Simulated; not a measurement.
# Polarisability and absorbance of two-dimensional MoSe2 (model structure)

Aim: how much light one layer of MoSe2 (model structure) absorbs, and at which energies. The structure is a model built here, which may or may not match a known phase.

Main program and level: unnamed code; DFT, PBE, plane-wave PAW, default files, scalar-relativistic, independent-particle optical response without local fields.

Most raw output is cut from this account.

## Step 1: Set-up

The cell holds 3 atoms: 1 Mo and 2 Se. Its edges and angles: a = 3.394 Å, b = 3.394 Å, c = 30.419 Å, α = 90.0°, β = 90.0°, γ = 60.0°. All S replaced by Se in a single layer of MoS2. Vacuum lies along c. The height across the vacuum is the one that the program set for its solve, not the one typed.

Coordinates:

```cif
data_structure
_symmetry_space_group_name_H-M 'P 1'
_symmetry_Int_Tables_number 1
_cell_length_a 3.3944
_cell_length_b 3.3944
_cell_length_c 30.4194
_cell_angle_alpha 90.000
_cell_angle_beta 90.000
_cell_angle_gamma 60.000
_cell_volume 303.53
loop_
_atom_site_label
_atom_site_type_symbol
_atom_site_fract_x
_atom_site_fract_y
_atom_site_fract_z
_atom_site_occupancy
Mo1 Mo 0.66667 0.66667 0.31374 1
Se2 Se 0.00000 0.00000 0.25923 1
Se3 Se 0.00000 0.00000 0.36804 1
```

## Step 2: Relaxation

The structure was built or cut out here, so it is relaxed before any spectrum is computed.

This step: DFT, PBE, plane-wave PAW, default files, scalar-relativistic, relaxation.

The input, input.yaml:

```yaml
crystal:
  lattice:
    - [3.3943956, 0.0, 0.0]
    - [1.6971978, 2.93963283, 0.0]
    - [0.0, 0.0, 19.08115]
  atoms:
    - { symbol: Mo, position: [0.66666667, 0.66666667, 0.5001731] }
    - { symbol: Se, position: [0.0, 0.0, 0.41327313] }
    - { symbol: Se, position: [0.0, 0.0, 0.58672687] }
  periodic: [true, true, false]
kpoints:
  mp_grid: { grid: [8, 8, 1] }
scf:
  occupations: { method: fermi_dirac, width: 0.05 }
hamiltonian:
  xc: pbe
  pseudopotentials: { kind: paw }
output:
  forces: true
  stress: true
relax:
  f_tol: 0.02
  max_steps: 50
  cell: {}
```

On the command line:

```
dft run input.yaml --threads 4 --pin off --max-ram 8192MiB --backend cpu --events-out ev --progress --plain --runs-dir out
```

The job ended after 7.3 s (4 threads of Intel Xeon 6975P-C (Granite Rapids), shared host; peak memory 0.65 GiB).

With the open boundary the program solves in a cell lengthened to 30.4 Å along the normal; volumes below are of that cell.

Relaxation path:

```
step  energy less that of the first step (eV)  largest force component (eV/Å)  volume (Å³)
   1                                   0.0000                          0.2094       303.53
   2                                  -0.0372                          0.0901       286.55
   3                                  -0.0405                          0.0889       290.75
   4                                  -0.0409                          0.0238       290.51
   5                                  -0.0409                          0.0003       290.36
  6*                                  -0.0405                          0.0003       290.36
```

Relaxation steps marked * repeat the geometry before them on a plane-wave basis chosen anew for their cell, so energy and pressure can jump there.

The run keeps the 6 symmetry operations that it works with, so distortions that break them were not tested.

```
cell as run  before  after  change
      a (Å)   3.394  3.320  -2.2 %
      b (Å)   3.394  3.320  -2.2 %
```

The atoms that moved most (Å, along periodic axes as changes of fractional coordinates times the final cell, across vacuum about the mean position):

```
atom     dx     dy      dz  length
 Se3  0.000  0.000   0.015   0.015
 Se2  0.000  0.000  -0.013   0.013
```

The relaxed structure:

```xyz
3
Lattice="3.3199 0.0000 0.0000 1.6599 2.8751 0.0000 0.0000 0.0000 30.4194" Properties=species:S:1:pos:R:3
Mo    3.3199    1.9167    9.5417
Se    0.0000    0.0000    7.8728
Se    0.0000    0.0000   11.2106
```

The relaxation ends with a largest force component of 3.2e-4 eV/Å.

## Step 3: Ground state and bands

The self-consistent density comes first; it also tells whether there is a gap, which decides the occupations and the need for a Drude term.

This step: DFT, PBE, plane-wave PAW, default files, scalar-relativistic, ground state.

The cell differs from the one that the last finished run ended in (c 30.419 → 18.340 Å).

The input, input.yaml:

```yaml
crystal:
  lattice:
    - [3.3198958009, 0.0, 0.0]
    - [1.6599479004, 2.8751141015, 0.0]
    - [0.0, 0.0, 18.34]
  atoms:
    - { symbol: Mo, position: [0.6666666667, 0.6666666667, 0.5000006834] }
    - { symbol: Se, position: [0.0, 0.0, 0.4090021179] }
    - { symbol: Se, position: [0.0, 0.0, 0.5909978821] }
kpoints:
  mp_grid: { grid: [8, 8, 1] }
  band_path:
    path:
      - [0.0, 0.0, 0.0]
      - [0.0, -0.5, 0.0]
      - [0.33333333, -0.33333333, 0.0]
      - [0.0, 0.0, 0.0]
    npoints: 20
scf:
  occupations: { method: fermi_dirac, width: 0.05 }
  n_extra_bands: 7
hamiltonian:
  xc: pbe
  pseudopotentials: { kind: paw }
output:
  forces: true
  stress: true
  populations: true
  write_bands: true
  write_density: true
  write_potential: true
  elf: true
  volumetric_format: npy
```

Elapsed: 2.4 s, on 4 threads; peak memory 0.58 GiB.

Read-outs, printed or worked out from the files:

* free energy: -15896.2264 eV
* Fermi energy: 1.423 eV
* gap by band count: 1.693 eV
* electrons: 46
* symmetry operations: 12
* gap on the path: 1.448 eV
* least direct gap on the path: 1.448 eV

There is a gap, 1.45 eV on the path, so no carriers' term is needed.

The electronic bands at the labelled points (eV, zero at the Fermi level; v1 is the highest filled band, c1 the lowest empty one):

```
  point     v4     v3     v2     v1    c1    c2    c3    c4
      Γ  -2.55  -1.89  -1.89  -0.99  2.09  2.09  2.33  2.33
halfway  -2.82  -2.14  -2.07  -1.51  1.09  1.49  1.78  2.88
      M  -3.48  -2.61  -1.43  -1.41  1.13  1.55  2.78  3.26
halfway  -3.68  -3.00  -2.62  -0.98  1.07  1.82  2.32  3.21
      K  -4.12  -3.64  -2.84  -0.73  0.71  1.85  2.31  3.59
halfway  -3.62  -2.45  -1.74  -1.45  0.89  1.44  1.55  3.09
      Γ  -2.55  -1.89  -1.89  -0.99  2.09  2.09  2.33  2.33
```

ELF in the ca plane at fractional y = 1.000, with atoms of Se within 0.2 Å of it. It is the smooth field of the valence electrons, not physical close to the nuclei.

Ten even steps from '0' (0.00) to '9' (0.89), each cell a mean:
```
00000000000026899636732575489974100000000000
00000000000013689888622478899852000000000000
00000000000000246666322246665310000000000000
00000000000000001222123112210000000000000000
00000000000000013443223124432100000000000000
00000000000002478887522368887531000000000000
00000000000025899867732577799963100000000000
00000000000036999525632573289984100000000000
```
Atoms in or near the plane, at fractional coordinates: Se at (0.41, 0.00), Se at (0.59, 0.00).

Electrostatic potential energy in the ca plane at fractional y = 1.000, with atoms of Se within 0.2 Å of it. With pseudopotentials it is smooth inside the atoms' cores, unlike the true potential.

Ten even steps from '0' (-17 eV) to '9' (6 eV), each cell a mean:
```
99999999999999970230378602303899999999999999
99999999999999984001577630017999999999999999
99999999999999998666644566678999999999999999
99999999999999999887621478899999999999999999
99999999999999999887632477889999999999999999
99999999999999996324665653258999999999999999
99999999999999972010477610105999999999999999
99999999999999960341278503413899999999999999
```
Atoms in or near the plane, at fractional coordinates: Se at (0.41, 0.00), Se at (0.59, 0.00).

## Step 4: Spectrum

With the density converged, the vertical transitions are summed over the zone.

This step: DFT, PBE, plane-wave PAW, default files, scalar-relativistic, independent-particle optical response without local fields.

input.yaml, the sections that differ from step 3:

```yaml
kpoints:
  mp_grid: { grid: [8, 8, 1] }
scf:
  occupations: { method: fixed }
output:
  optics:
    e_range: [0, 15]
    de: 0.05
    sigma: 0.2
    nscf_kmesh: { grid: [21, 21, 1] }
    bands: { spectra_wanted_up_to: 15 }
# crystal, hamiltonian: as in step 3
```

Wall time 20 s (4 threads); peak memory 1.3 GiB.

Read-outs, printed or worked out from the files:

| Quantity | Value |
| --- | --- |
| static polarisability along x | 8.491 Å |
| onset (0.5 % absorbance, or the direct gap if higher) | 1.448 eV |
| strongest absorbance peak | 3.135 eV |
| peak absorbance | 20.30 % |
| least direct gap on the mesh | 1.448 eV |
| bands summed | 64 |
| spectra valid up to | 21.21 eV |
| program's estimate of the k-sum error in Im epsilon | 0.68 % |
| electrons in the f-sum | 22.12 |

The absorbance of the free sheet, E ∥ x or y has structure finer than the step of the table below, so its rows give means over 0.5 eV, whole bins alone (the curve runs from 0 to 15 eV). Peaks (eV: height): 2.45: 19.9, 3.15: 20.3, 3.95: 19.1, 5.75: 16.9, 9.80: 17.0.

The absorbance of the free sheet, E ∥ x or y by photon energy; means over each step:

photon energy (eV), absorbance of the free sheet, E ∥ x or y (%) and a bar:
```
      0.5        0.0 
      1.0        0.0 
      1.5        2.7 #####
      2.0        7.6 #############
      2.5       17.2 #############################
      3.0       17.9 ##############################
      3.5       16.6 ############################
      4.0       17.7 ##############################
      4.5       15.2 ##########################
      5.0       14.1 ########################
      5.5       15.5 ##########################
      6.0       13.3 ######################
      6.5        7.3 ############
      7.0        7.2 ############
      7.5        4.9 ########
      8.0        7.3 ############
      8.5        7.0 ############
      9.0        9.0 ###############
      9.5       14.7 #########################
     10.0       15.7 ##########################
     10.5       14.0 #######################
     11.0       13.6 #######################
     11.5       11.9 ####################
     12.0        9.7 ################
     12.5       10.7 ##################
     13.0        8.2 ##############
     13.5        7.8 #############
     14.0        8.0 #############
     14.5        7.4 ############
```

The Im polarisability per area, E ∥ x or y has structure finer than the step of the table below, so its rows give means over 0.5 eV, whole bins alone (the curve runs from 0 to 15 eV). Peaks (eV: height): 2.40: 16.5, 3.10: 13.1, 9.80: 3.33.

Im polarisability per area, E ∥ x or y against photon energy; means over each step:

photon energy (eV), Im polarisability per area, E ∥ x or y (Å) and a bar:
```
      0.5        0.0 
      1.0        0.1 
      1.5        2.8 ######
      2.0        6.5 ##############
      2.5       13.4 ##############################
      3.0       11.6 ##########################
      3.5        9.1 ####################
      4.0        8.6 ###################
      4.5        6.3 ##############
      5.0        5.2 ############
      5.5        5.3 ############
      6.0        4.1 #########
      6.5        1.9 ####
      7.0        1.7 ####
      7.5        1.1 ##
      8.0        1.5 ###
      8.5        1.4 ###
      9.0        1.7 ####
      9.5        2.9 ######
     10.0        3.0 #######
     10.5        2.5 #####
     11.0        2.3 #####
     11.5        1.9 ####
     12.0        1.4 ###
     12.5        1.5 ###
     13.0        1.1 ##
     13.5        1.0 ##
     14.0        1.0 ##
     14.5        0.9 ##
```

Table of Re polarisability per area, E ∥ x or y by photon energy:

```
photon energy (eV)  Re polarisability per area, E ∥ x or y (Å)
               0.0                                        8.49
               0.5                                        8.78
               1.0                                        9.98
               1.5                                        12.9
               2.0                                        13.9
               2.5                                        4.67
               3.0                                        5.26
               3.5                                      -0.486
               4.0                                       -1.19
               4.5                                       -1.11
               5.0                                       -1.72
               5.5                                       -1.26
               6.0                                       -3.69
               6.5                                       -2.34
               7.0                                       -1.62
               7.5                                      -0.876
               8.0                                      -0.502
               8.5                                      0.0223
               9.0                                       0.451
               9.5                                       0.503
              10.0                                      -0.972
              10.5                                       -1.01
              11.0                                       -1.19
              11.5                                       -1.65
              12.0                                       -1.22
              12.5                                       -1.23
              13.0                                       -1.46
              13.5                                       -1.10
              14.0                                       -1.14
              14.5                                       -1.04
              15.0                                       -1.20
```

## Step 5: Static response with local fields

A static field by perturbation theory: the induced potential is included, and the Born charges come with it.

This step: DFT, PBE, plane-wave PAW, default files, scalar-relativistic, static field response by perturbation theory with local fields.

input.yaml, the sections that differ from step 4:

```yaml
crystal:
  lattice:
    - [3.3198958009, 0.0, 0.0]
    - [1.6599479004, 2.8751141015, 0.0]
    - [0.0, 0.0, 18.34]
  atoms:
    - { symbol: Mo, position: [0.6666666667, 0.6666666667, 0.5000006834] }
    - { symbol: Se, position: [0.0, 0.0, 0.4090021179] }
    - { symbol: Se, position: [0.0, 0.0, 0.5909978821] }
  periodic: [true, true, false]
dielectric: {}
# kpoints, scf, hamiltonian: as in step 4
# output: removed
```

Wall time 25 s (4 threads); peak memory 1.3 GiB; 90 s of CPU time.

Read-outs, printed or worked out from the files:

| Property | Result |
| --- | --- |
| static polarisability along x | 8.057 Å |

Polarisability per area with local fields (Å):

```
8.06 0.00 0.00
0.00 8.06 0.00
0.00 0.00 0.44
```

Diagonal elements. Born, by row:

```
atom  Z*xx (e)  Z*yy (e)  Z*zz (e)
 Mo1    -1.759    -1.759    -0.101
 Se2      0.88      0.88      0.05
 Se3      0.88      0.88      0.05
```

The principal values of the polarisability per area with local fields are 0.44, 8.06 and 8.06 Å.

## Step 6: Summary of results

| Property | Result |
| --- | --- |
| gap on the path | 1.45 eV |
| least direct gap on the path | 1.45 eV |
| static polarisability along x | 8.49 Å |
| onset (0.5 % absorbance, or the direct gap if higher) | 1.45 eV |
| strongest absorbance peak | 3.13 eV |
| peak absorbance | 20.3 % |
| static polarisability along x (static response with local fields) | 8.06 Å |

What this shows: At this level (PBE, independent particles) the MoSe2 sheet has a static in-plane polarisability of 8.49 Å (8.06 Å with local fields) and absorbs 15.0 % of green light at normal incidence. The gap on the path is direct, 1.45 eV. Lines 0.2 eV wide carry a tail of absorption under the direct gap, past the threshold already at 1.28 eV. In the base run the highest peak of the absorbance is 20.3 % of normally incident light, at 3.13 eV (E ∥ x, up to 15 eV). With local fields and the functional's kernel the static response is 8.06 against 8.49 for independent particles (-5 %). In the base spectrum excitons and phonon-assisted transitions are missing, and so are local fields; PBE gaps are as a rule too small, which pulls the onset down and the polarisability up. In the base run ε includes the program's bounded estimate of what the bands above those summed add. In the base run the cell is 18.3 Å high, and the in-plane polarisability is (ε − 1) times that height over 4π; a run in another cell uses its own height.

[Logs are printed without paths, hosts, clocks, repeated set-up lines and the standing remarks that a program may print on its own settings, such as how far it seeks lower states.]

[Hosts, paths, dates, database ids (printed as entryN), source tags and the programs' standing remarks are cut or masked in the printed files.]
